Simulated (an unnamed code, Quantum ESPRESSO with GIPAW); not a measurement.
# KRb2InF6: working out the 39K quadrupolar coupling

A plane-wave PAW calculation (PBEsol, the unnamed code) gives this electric field gradient, in 10²¹ V/m² and Cartesian axes, at one K site of KRb2InF6 (atom 4; KF6; site symmetry 4/m):

```
      0.5202        0.0000        0.0000
      0.0000        0.5202        0.0000
      0.0000        0.0000       -1.0404
```

39K has spin 3/2, Q = 0.0603 barn and |γ|/2π = 1.9893 MHz/T. The cell is the I4/m form of a database entry, atoms relaxed, static and at 0 K, with no spin-orbit coupling beside its heavy atoms. The PAW files were made for PBE.

**Task.** Find C_Q, η_Q and ν_Q, and the shift and width of the central transition under fast MAS at 14.1 T and 20 T.

1. The tensor is symmetric and traceless. Its eigenvalues, ordered by size, are V_xx = 0.5202, V_yy = 0.5202 and V_zz = -1.0404.

2. η_Q = (V_xx − V_yy)/V_zz = 0.000.

3. C_Q = eQV_zz/h. One unit of 10²¹ V/m² with one barn gives 24.18 MHz, so C_Q = 24.18 × 0.0603 × −1.0404 = -1.517 MHz. A spectrum shows its size, not its sign.

4. ν_Q = 3C_Q/[2I(2I−1)] = 0.758 MHz in size, and P_Q = |C_Q|√(1 + η²/3) = 1.517 MHz.

5. The resonances lie at ν0 = 28.05 and 39.79 MHz, so ν_Q/ν0 is 0.027 at most and second order holds. The centre of gravity moves by δ_Q = −(3/40)(P_Q/ν0)² F × 10⁶ ppm, with F = [I(I+1) − 3/4]/[I²(2I−1)²] = 0.3333: -73.1 ppm at 14.1 T and -36.3 ppm at 20 T.

6. Summing the second-order term over orientations gives a full width of 157 ppm (4.4 kHz) and 77.9 ppm (3.1 kHz). In ppm both fall as 1/B²: (14.1/20)² = 0.497. The spinning rate must pass the static width for this shape to show cleanly.

The run (unnamed code, SCF and fields at the nuclei, PBEsol, KRb2InF6, 10 atoms, k-mesh 4×4×4, cutoff 420 eV) took 1.4 s on 4 threads of Arm Neoverse V2, shared host.

[Banner, clock, file and message-heading lines were taken out of the pw.x and gipaw.x logs.]

[Logs are printed without paths, hosts, clocks, repeated set-up lines and the standing remarks that a program may print on its own settings, such as how far it seeks lower states.]

[Hosts, paths, dates, database ids (printed as entryN), source tags and the programs' standing remarks are cut or masked in the printed files.]

[This study's Quantum ESPRESSO runs used a patched development version (8.0dev).]
